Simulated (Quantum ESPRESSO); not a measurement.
**Bands by layer and vacuum level of the (100) face of bcc Ba (4-atom slab)**

Aim: the bands that angle-resolved photoemission would see on the (100) face of bcc Ba (4-atom slab), and the vacuum level.

Program: Quantum ESPRESSO 7.5. Level of theory: DFT, PBE, plane waves, ultrasoft GBRV pseudopotentials, scalar-relativistic, in the first sound run; inputs show where later runs differ. Results are calculated unless marked as measured.

Most raw output is cut from this account.

The database entry behind the starting cell differs from later determinations by our own check (0.1 to 0.3 % short, probably kX units), so it need not match the best structure at ambient conditions.

### 1. The starting structure

Symmetry: Im-3m, No. 229, cubic system. The conventional cell has a = 5.013 Å, b = 5.013 Å, c = 5.013 Å, α = 90.00°, β = 90.00°, γ = 90.00°. Ba has 8 Ba at 4.34 Å nearest.

### 2. The crystal that the slab is cut from: self-consistent run

The crystal itself, as given and without relaxation, is the reference for what the surface changes.

Contents of scf.in:

```
&control
  calculation = 'scf'
  prefix = 'pes'
  outdir = './tmp'
  pseudo_dir = './pp'
  tprnfor = .true.
  tstress = .true.
/
&system
  ibrav = 0
  nat = 1
  ntyp = 1
  ecutwfc = 40.0
  ecutrho = 200.0
  occupations = 'smearing'
  nbnd = 17
  smearing = 'fd'
  degauss = 0.00367
/
&electrons
  conv_thr = 6e-09
  mixing_beta = 0.5
  electron_maxstep = 120
/
ATOMIC_SPECIES
Ba 137.3270 ba_pbe_v1.uspp.F.UPF
CELL_PARAMETERS angstrom
 -2.506500000 2.506500000 2.506500000
 2.506500000 -2.506500000 2.506500000
 2.506500000 2.506500000 -2.506500000
ATOMIC_POSITIONS crystal
Ba 0.000000000 0.000000000 0.000000000
K_POINTS automatic
12 12 12 0 0 0
```

The run is started by

```sh
> OMP_NUM_THREADS=1 mpirun -n 4 pw.x -nk 4 -in scf.in > scf.out
```

Elapsed: 6.2 s, on 4 MPI ranks of Intel Xeon 6975P-C (Granite Rapids), shared host; 23 s of CPU time.

This step gave:

- free energy: -956.1955 eV
- Fermi energy: 5.900 eV
- pressure: 0.008 GPa

The run ends at a pressure of 0.01 GPa.

### 3. The crystal that the slab is cut from: levels for the DOS

The levels for the density of states are solved on the fixed potential, without another SCF cycle.

nscf.in, as its differences from scf.in of step 2:

```diff
@@ -1,3 +1,3 @@
 &control
-  calculation = 'scf'
+  calculation = 'nscf'
   prefix = 'pes'
@@ -5,4 +5,3 @@
   pseudo_dir = './pp'
-  tprnfor = .true.
-  tstress = .true.
+  verbosity = 'high'
 /
@@ -23,2 +22,3 @@
   electron_maxstep = 120
+  diago_full_acc = .true.
 /
@@ -33,2 +33,2 @@
 K_POINTS automatic
-12 12 12 0 0 0
+14 14 14 0 0 0
```

The run is started by

```sh
> OMP_NUM_THREADS=1 mpirun -n 4 pw.x -nk 4 -in nscf.in > nscf.out
```

It took 9.6 s on 4 MPI ranks; 36 s of CPU time.

Numbers from this step:

- Fermi energy: 5.892 eV

### 4. Projected DOS and spectra

projwfc.x splits the states by atom and shell, which the spectra need, since each shell has its own cross section.

Contents of projwfc.in:

```
&projwfc
  prefix = 'pes'
  outdir = './tmp'
  filpdos = 'pes'
  ngauss = 0
  degauss = 0.00735
  DeltaE = 0.05
  Emin = -24.11
  Emax = 17.89
/
```

The run is started by

```sh
> OMP_NUM_THREADS=1 mpirun -n 4 projwfc.x -nk 4 -in projwfc.in > projwfc.out
```

Elapsed: 1.5 s, on 4 MPI ranks; 4.4 s of CPU time.

This step gave:

```yaml
zero_of_energy: Fermi level
share_of_occupied_states_in_no_projected_shell: 5.00e-4 of the occupied states in the window
dos_at_the_fermi_level: 1.200 states/eV/cell
```

The DOS has structure finer than the step of the table below, so its rows give means over 2 eV, whole bins alone (the curve runs from -29.1 to 6.65 eV). Peaks (eV: height): total -28.8: 10.2, -13.9: 14.4, 0.8: 4.18, 3.8: 4.96; Ba 5d -0.1: 1.45, 0.8: 3.27, 3.8: 4.21, 4.3: 1.00; Ba 6p -28.8: 0.710, -13.8: 0.484, 1.0: 0.965, 6.3: 0.471; Ba 6s -1.2: 0.268, -0.8: 0.388, 4.9: 0.350, 5.9: 0.442; Ba 5s -28.8: 9.15.

The DOS by E, zero at the Fermi level; means over each step; values in states/eV/cell:

| E (eV) | total | Ba 5d | Ba 6p | Ba 6s | Ba 5s | Ba 5p |
| --- | --- | --- | --- | --- | --- | --- |
| -28 | 0.955 | 0.0136 | 0.0653 | 0.0176 | 0.859 | 1.7e-4 |
| -26 | 0 | 0 | 0 | 0 | 0 | 0 |
| -24 | 0 | 0 | 0 | 0 | 0 | 0 |
| -22 | 0 | 0 | 0 | 0 | 0 | 0 |
| -20 | 0 | 0 | 0 | 0 | 0 | 0 |
| -18 | 0 | 0 | 0 | 0 | 0 | 0 |
| -16 | 0 | 0 | 0 | 0 | 0 | 0 |
| -14 | 3.00 | 0.0317 | 0.0945 | 0.0146 | 0 | 2.86 |
| -12 | 0 | 0 | 0 | 0 | 0 | 0 |
| -10 | 0 | 0 | 0 | 0 | 0 | 0 |
| -8 | 0 | 0 | 0 | 0 | 0 | 0 |
| -6 | 0 | 0 | 0 | 0 | 0 | 0 |
| -4 | 0 | 0 | 0 | 9.1e-7 | 0 | 0 |
| -2 | 0.263 | 0.0326 | 0.0934 | 0.137 | 0 | 0 |
| 0 | 2.00 | 1.45 | 0.410 | 0.128 | 0 | 0 |
| 2 | 1.50 | 1.31 | 0.107 | 0.0254 | 0 | 0 |
| 4 | 2.15 | 1.58 | 0.194 | 0.158 | 0 | 0 |

Maxima picked by a test of local sharpness, so broad peaks and shoulders can be missing; peaks within 0.45 eV of a curve's cut are left out. Valence peaks, by row:

```csv
photon energy (eV),binding energy (eV),height (% of the maximum within 13 eV),main shell,its share (%)
21.2,0.2716,100,Ba 5d,98.5
60,13.97,790,Ba 5p,98.63
60,0.2716,100,Ba 5d,96.48
600,13.97,1759,Ba 5p,99.29
600,0.2716,100,Ba 5d,93.61
1487,13.97,2605,Ba 5p,99.47
1487,0.2716,100,Ba 5d,91.18
5415,13.97,5004,Ba 5p,99.68
5415,0.3216,78.53,Ba 5d,71.57
```

The spectra weight each projected shell by its atomic cross section (Dirac–Hartree–Slater) and angular factor, for linear light with the analyser at 10° from the polarisation. Broadening, on top of any smearing of the DOS itself: a Gaussian of 0.1 eV and a Lorentzian of 0.2 eV plus 0 times the binding energy (full widths), Fermi edge at 77 K. Curves are cut 10 eV under the photon energy, above any shell that the free atom's threshold puts out of reach, or at the lower edge of the window: 11.2 eV at 21.2 eV, 29.2 eV at 60 eV, 29.2 eV at 600 eV, 29.2 eV at 1486.7 eV and 29.2 eV at 5414.7 eV. Dipole terms alone, which is rough above 3 keV; no background, satellites or final-state effects.

Share of each shell in the spectrum's area (%), by photon energy:

| shell | 21.2 eV | 60 eV | 600 eV | 1486.7 eV | 5414.7 eV |
| --- | --- | --- | --- | --- | --- |
| Ba 5s | 0.0 | 18.3 | 24.8 | 23.4 | 30.9 |
| Ba 5p | 0.0 | 67.0 | 68.2 | 71.4 | 66.5 |
| Ba 6p | 2.5 | 0.3 | 0.4 | 0.4 | 0.4 |
| Ba 5d | 97.0 | 13.2 | 5.8 | 4.0 | 1.2 |

Cross sections used, in Mb an electron:

```csv
shell,21.2 eV,60 eV,600 eV,1486.7 eV,5414.7 eV
Ba 5s,-,0.072,0.0064,0.0014,1.3e-4
Ba 5p,-,0.13,0.0059,0.0014,9.2e-5
Ba 6p,0.082,0.0053,2.6e-4,5.9e-5,4.0e-6
Ba 5d,2.4,0.075,0.0030,4.6e-4,1.1e-5
```

At the Fermi level the DOS is 1.20 states/eV a cell, and on the broadened curves Ba 5d holds 77 % of the total there.

### 5. Relaxing the atoms

System of this step: Ba. The cell holds 4 atoms: 4 Ba. Cell: a = 5.013 Å, b = 5.013 Å, c = 20.520 Å, α = 90.0°, β = 90.0°, γ = 90.0°. It derives from Ba. How the cell was made: stoichiometric; both faces alike. Regions: L1, 1 atom (1 Ba); L2, 1 atom (1 Ba); L3, 1 atom (1 Ba); rest, 1 atom (1 Ba). Vacuum lies along c.

Levels and vacuum steps follow bond lengths, so the atoms are relaxed first. 2 atoms are held to stand for the bulk.

Contents of relax.in:

```
&control
  calculation = 'relax'
  prefix = 'pes'
  outdir = './tmp'
  pseudo_dir = './pp'
  tprnfor = .true.
  nstep = 45
  forc_conv_thr = 0.00117
/
&system
  ibrav = 0
  nat = 4
  ntyp = 1
  ecutwfc = 40.0
  ecutrho = 200.0
  occupations = 'smearing'
  nbnd = 28
  smearing = 'fd'
  degauss = 0.00367
/
&electrons
  conv_thr = 2.4e-08
  mixing_beta = 0.3
  electron_maxstep = 120
  mixing_mode = 'local-TF'
/
&ions
/
ATOMIC_SPECIES
Ba 137.3270 ba_pbe_v1.uspp.F.UPF
CELL_PARAMETERS angstrom
 5.013000000 0.000000000 0.000000000
 0.000000000 5.013000000 0.000000000
 0.000000000 0.000000000 20.519500000
ATOMIC_POSITIONS crystal
Ba 1.000000000 1.000000000 0.683228149
Ba 0.500000000 0.500000000 0.561076050 0 0 0
Ba 1.000000000 1.000000000 0.438923950 0 0 0
Ba 0.500000000 0.500000000 0.316771851
K_POINTS automatic
6 6 1 0 0 0
```

The run is started by

```sh
> OMP_NUM_THREADS=1 mpirun -n 4 pw.x -nk 4 -in relax.in > relax.out
```

Run time: 4.5 min. Hardware: 4 MPI ranks.

The steps of the relaxation:

| step | energy less that of the first step (eV) | largest force (eV/Å) |
| --- | --- | --- |
| 1 | 0.0000 | 0.1987 |
| 2 | -0.0003 | 0.1973 |
| 3 | -0.0005 | 0.1961 |
| 4 | -0.0009 | 0.1942 |
| 5 | -0.0015 | 0.1913 |
| 6 | -0.0024 | 0.1868 |
| 7 | -0.0035 | 0.1803 |
| 8 | -0.0050 | 0.1703 |
| 9 | -0.0068 | 0.1552 |
| 10 | -0.0084 | 0.1323 |
| 11 | -0.0087 | 0.1168 |

The atoms that moved most (Å):

```
atom     dx     dy      dz  length
 Ba1  0.000  0.000   0.110   0.110
 Ba4  0.000  0.000  -0.110   0.110
```

This step gave:

```
free energy  : -3823.7705 eV
Fermi energy : 1.850 eV
```

The relaxation ends 2.2 meV an atom lower, with a reported largest force of 0.12 eV/Å.

### 6. Self-consistent run

The self-consistent run comes first.

Contents of scf.in:

```
&control
  calculation = 'scf'
  prefix = 'pes'
  outdir = './tmp'
  pseudo_dir = './pp'
  tprnfor = .true.
/
&system
  ibrav = 0
  nat = 4
  ntyp = 1
  ecutwfc = 40.0
  ecutrho = 200.0
  occupations = 'smearing'
  nbnd = 36
  smearing = 'fd'
  degauss = 0.00367
/
&electrons
  conv_thr = 2.4e-08
  mixing_beta = 0.3
  electron_maxstep = 120
  mixing_mode = 'local-TF'
/
ATOMIC_SPECIES
Ba 137.3270 ba_pbe_v1.uspp.F.UPF
CELL_PARAMETERS angstrom
 5.012999940 0.000000000 0.000000000
 0.000000000 5.012999940 0.000000000
 0.000000000 0.000000000 20.519502120
ATOMIC_POSITIONS crystal
Ba 1.000000000 1.000000000 0.688580550
Ba 0.500000000 0.500000000 0.561076050
Ba 1.000000000 1.000000000 0.438923950
Ba 0.500000000 0.500000000 0.311419450
K_POINTS automatic
8 8 1 0 0 0
```

The run is started by

```sh
> OMP_NUM_THREADS=1 mpirun -n 4 pw.x -nk 4 -in scf.in > scf.out
```

Elapsed: 59 s, on 4 MPI ranks; 3.9 min of CPU time.

Numbers from this step:

```yaml
free_energy: -3823.7761 eV
fermi_energy: 1.827 eV
```

### 7. Planar potential and vacuum level

pp.x writes the bare plus Hartree potential and average.x takes its planar mean, whose flat part in the vacuum is the vacuum level.

Contents of pp.in:

```
&inputpp
  prefix = 'pes'
  outdir = './tmp'
  filplot = 'v.dat'
  plot_num = 11
/
```

Contents of average.in:

```
1
v.dat
1.0
400
3
3.779
```

The run is started by

```sh
> OMP_NUM_THREADS=1 pp.x -in pp.in > pp.out
> OMP_NUM_THREADS=1 average.x < average.in > average.out
```

Wall time 4.7 s (1 MPI rank).

This step gave:

```
work function, upper face : 2.335 eV
work function, lower face : 2.335 eV
```

From the Fermi level. Table of planar mean, electrostatic potential by z:

z (Å), planar mean, electrostatic potential (eV) and a bar from the least value:
```
      0.0       2.33 ##############################
      0.5       2.33 ##############################
      1.0       2.33 ##############################
      1.5       2.33 ##############################
      2.0       2.32 ##############################
      2.5       2.31 ##############################
      3.0       2.27 ##############################
      3.5       2.19 #############################
      4.0       2.01 ############################
      4.5       1.63 ###########################
      5.0       0.81 ######################
      5.5      -1.11 #############
      6.0      -3.32 ##
      6.5      -3.76 
      7.0      -2.63 ######
      7.5      -0.62 ###############
      8.0      -0.71 ###############
      8.5      -2.52 ######
      9.0      -3.26 ##
      9.5      -2.70 #####
     10.0      -0.98 ##############
     10.5      -0.93 ##############
     11.0      -2.65 #####
     11.5      -3.26 ##
     12.0      -2.58 ######
     12.5      -0.77 ###############
     13.0      -0.57 ################
     13.5      -2.55 ######
     14.0      -3.75 
     14.5      -3.37 ##
     15.0      -1.21 #############
     15.5       0.76 ######################
     16.0       1.61 ##########################
     16.5       2.00 ############################
     17.0       2.19 #############################
     17.5       2.27 ##############################
     18.0       2.31 ##############################
     18.5       2.32 ##############################
     19.0       2.33 ##############################
     19.5       2.33 ##############################
     20.0       2.33 ##############################
```

### 8. Projected DOS and spectra

Contents of projwfc.in:

```
&projwfc
  prefix = 'pes'
  outdir = './tmp'
  filpdos = 'pes'
  ngauss = 0
  degauss = 0.01102
  DeltaE = 0.05
  Emin = -28.17
  Emax = 13.83
/
```

The run is started by

```sh
> OMP_NUM_THREADS=1 mpirun -n 4 projwfc.x -in projwfc.in > projwfc.out
```

It took 2.1 s on 4 MPI ranks; 7 s of CPU time.

Numbers from this step:

```
DOS at the Fermi level : 6.412 states/eV/cell
```

The DOS has structure finer than the step of the table below, so its rows give means over 1 eV, whole bins alone (the curve runs from -30.0 to 2.23 eV). Peaks (eV: height): total -29.6: 14.6, -14.8: 38.6, -14.0: 31.8, 1.3: 18.6; Ba 5d 0.7: 10.1, 1.3: 14.0; Ba 6p -14.0: 0.935, -0.6: 1.76, 0.6: 3.04, 1.3: 3.69; Ba 6s -2.3: 0.670, -1.4: 1.27, -0.6: 1.82, 1.2: 0.442; Ba 5s -29.6: 13.7, -28.8: 11.9.

Table of DOS by E, zero at the Fermi level; means over each step; values in states/eV/cell:

```csv
E (eV),total,Ba 5d,Ba 6p,Ba 6s,Ba 5s,Ba 5p
-29,4.99,0.0628,0.290,0.0760,4.56,1.0e-3
-28,0.0208,2.9e-4,0.00120,3.9e-4,0.0188,0
-27,0,0,0,0,0,0
-26,0,0,0,0,0,0
-25,0,0,0,0,0,0
-24,0,0,0,0,0,0
-23,0,0,0,0,0,0
-22,0,0,0,0,0,0
-21,0,0,0,0,0,0
-20,0,0,0,0,0,0
-19,0,0,0,0,0,0
-18,0,0,0,0,0,0
-17,0,0,0,0,0,0
-16,0,0,0,0,0,0
-15,11.5,0.0687,0.218,0.0370,0,11.2
-14,12.5,0.123,0.356,0.0585,0,11.9
-13,0.00354,2.7e-5,1.3e-4,1.1e-5,0,0.00338
-12,0,0,0,0,0,0
-11,0,0,0,0,0,0
-10,0,0,0,0,0,0
-9,0,0,0,0,0,0
-8,0,0,0,0,0,0
-7,0,0,0,0,0,0
-6,0,0,0,0,0,0
-5,0,0,0,0,0,0
-4,0,0,0,0,0,0
-3,0.0255,8.5e-5,0.00185,0.0235,0,0
-2,0.990,0.0342,0.273,0.682,0,0
-1,3.73,1.28,1.17,1.27,0,0
0,8.05,5.73,1.76,0.515,0,0
1,13.1,10.0,2.61,0.252,0,0
```

Simulated valence spectra by photon energy, shown to 13 eV, since a deeper line would dwarf them at some energies; the 100 % can be that line's tail at the edge; this run's widths, added to any smearing of the DOS itself: Gaussian 0.6 eV, Lorentzian 0.05 eV plus 0.03 an eV of depth. The intensity by binding energy, zero at the Fermi level; values in % of the maximum within 13 eV:

```
binding energy (eV)  21.2 eV  100 eV  1486.7 eV  5950 eV  9251.7 eV
               -1.0    0.664    1.10       1.23    0.934      0.924
               -0.5     6.20    4.01       5.99     2.86       2.42
                0.0     65.7    35.5       57.2     23.7       18.8
                0.5     92.7    58.6       85.2     39.7       34.1
                1.0     35.1    33.6       38.7     23.7       23.2
                1.5     7.82    18.2       14.7     13.4       14.9
                2.0     1.98    10.7       7.33     8.21       9.53
                2.5    0.551    5.11       3.49     4.06       4.71
                3.0    0.215    1.84       1.57     1.62       1.73
                3.5    0.133    1.48       1.36     1.37       1.42
                4.0   0.0941    1.52       1.41     1.42       1.47
                4.5   0.0707    1.62       1.50     1.52       1.57
                5.0   0.0552    1.75       1.63     1.66       1.70
                5.5   0.0444    1.92       1.79     1.82       1.87
                6.0   0.0365    2.13       1.99     2.02       2.07
                6.5   0.0305    2.38       2.22     2.26       2.31
                7.0   0.0259    2.68       2.51     2.56       2.61
                7.5   0.0223    3.06       2.87     2.92       2.97
                8.0   0.0194    3.53       3.32     3.37       3.42
                8.5   0.0170    4.12       3.89     3.94       4.00
                9.0   0.0151    4.89       4.62     4.68       4.74
                9.5   0.0134    5.91       5.61     5.66       5.73
               10.0   0.0120    7.31       6.96     7.02       7.08
               10.5   0.0108    9.32       8.90     8.96       9.02
               11.0  0.00983    12.3       11.8     11.9       11.9
               11.5        -    17.2       16.6     16.6       16.7
               12.0        -    25.9       25.1     25.2       25.2
               12.5        -    44.4       43.6     43.6       43.7
```

Maxima picked by a test of local sharpness, so broad peaks and shoulders can be missing; peaks within 0.45 eV of a curve's cut are left out. Valence peaks, by row:

```
photon energy (eV)  binding energy (eV)  height (% of the maximum within 13 eV)  main shell  its share (%)
              21.2               0.3471                                     100       Ba 5d          98.52
               100                29.35                                   320.1       Ba 5s          99.33
               100                 14.6                                   941.8       Ba 5p          99.66
               100               0.4471                                   59.56       Ba 5d          66.57
              1487                 29.2                                   230.2       Ba 5s          98.99
              1487                 14.5                                   860.5       Ba 5p          99.55
              1487               0.3471                                   89.51       Ba 5d          87.71
              5950                 29.2                                   319.2       Ba 5s          99.42
              5950                 14.5                                   855.9       Ba 5p           99.7
              5950               0.4471                                   40.18       Ba 5d          62.49
              9252                 29.2                                   395.2       Ba 5s          99.53
              9252                 14.5                                   854.7       Ba 5p           99.7
              9252               0.4971                                   34.28       Ba 5d          46.62
```

Window up to 2.2 eV. Shell moments, by row:

```csv
element,shell,occupied states an atom,centre of occupied part (eV),rms width of occupied part (eV),centre up to the window's top (eV),rms width up to the window's top (eV)
Ba,5s,1.848,-29.21,0.3949,-29.21,0.3949
Ba,6s,0.647,-2.708,5.9,-2.05,5.581
Ba,5p,5.785,-14.37,0.4175,-14.37,0.4175
Ba,6p,0.7769,-7.132,10.11,-2.218,7.52
Ba,5d,0.9374,-1.798,5.176,0.5914,2.45
```

The spectra weight each projected shell by its atomic cross section (Dirac–Hartree–Slater) and angular factor, for linear light with the analyser at 54.7° from the polarisation. Broadening, on top of any smearing of the DOS itself: a Gaussian of 0.6 eV and a Lorentzian of 0.05 eV plus 0.03 times the binding energy (full widths), Fermi edge at 300 K. Each atom is damped by exp[−depth/(λ cos θ)], θ = 0° from the normal, λ from the universal curve. Curves are cut 10 eV under the photon energy, above any shell that the free atom's threshold puts out of reach, or at the lower edge of the window: 11.2 eV at 21.2 eV, 30 eV at 100 eV, 30 eV at 1486.7 eV, 30 eV at 5950 eV and 30 eV at 9251.7 eV. Dipole terms alone, which is rough above 3 keV; no background, satellites or final-state effects.

Share of each shell in the spectrum's area (%), by photon energy:

```
shell  21.2 eV  100 eV  1486.7 eV  5950 eV  9251.7 eV
Ba 5s      0.0    24.3       19.6     26.0       30.4
Ba 5p      0.0    71.9       75.0     71.3       67.2
Ba 6p      2.0     0.5        0.4      0.4        0.4
Ba 5d     97.5     2.0        4.1      1.3        0.8
```

At the Fermi level the DOS is 6.41 states/eV a cell, and on the broadened curves Ba 5d holds 73 % of the total there.

(Part 1 of 2 ends here.)

[Logs are printed without paths, hosts, clocks, repeated set-up lines and the standing remarks that a program may print on its own settings, such as how far it seeks lower states.]

[Hosts, paths, dates, database ids (printed as entryN), source tags and the programs' standing remarks are cut or masked in the printed files.]

[Maps of the electrostatic potential energy from the unnamed code leave out the sawtooth potential of an applied field or a dipole correction, so their vacuum need not be flat; work functions include it.]
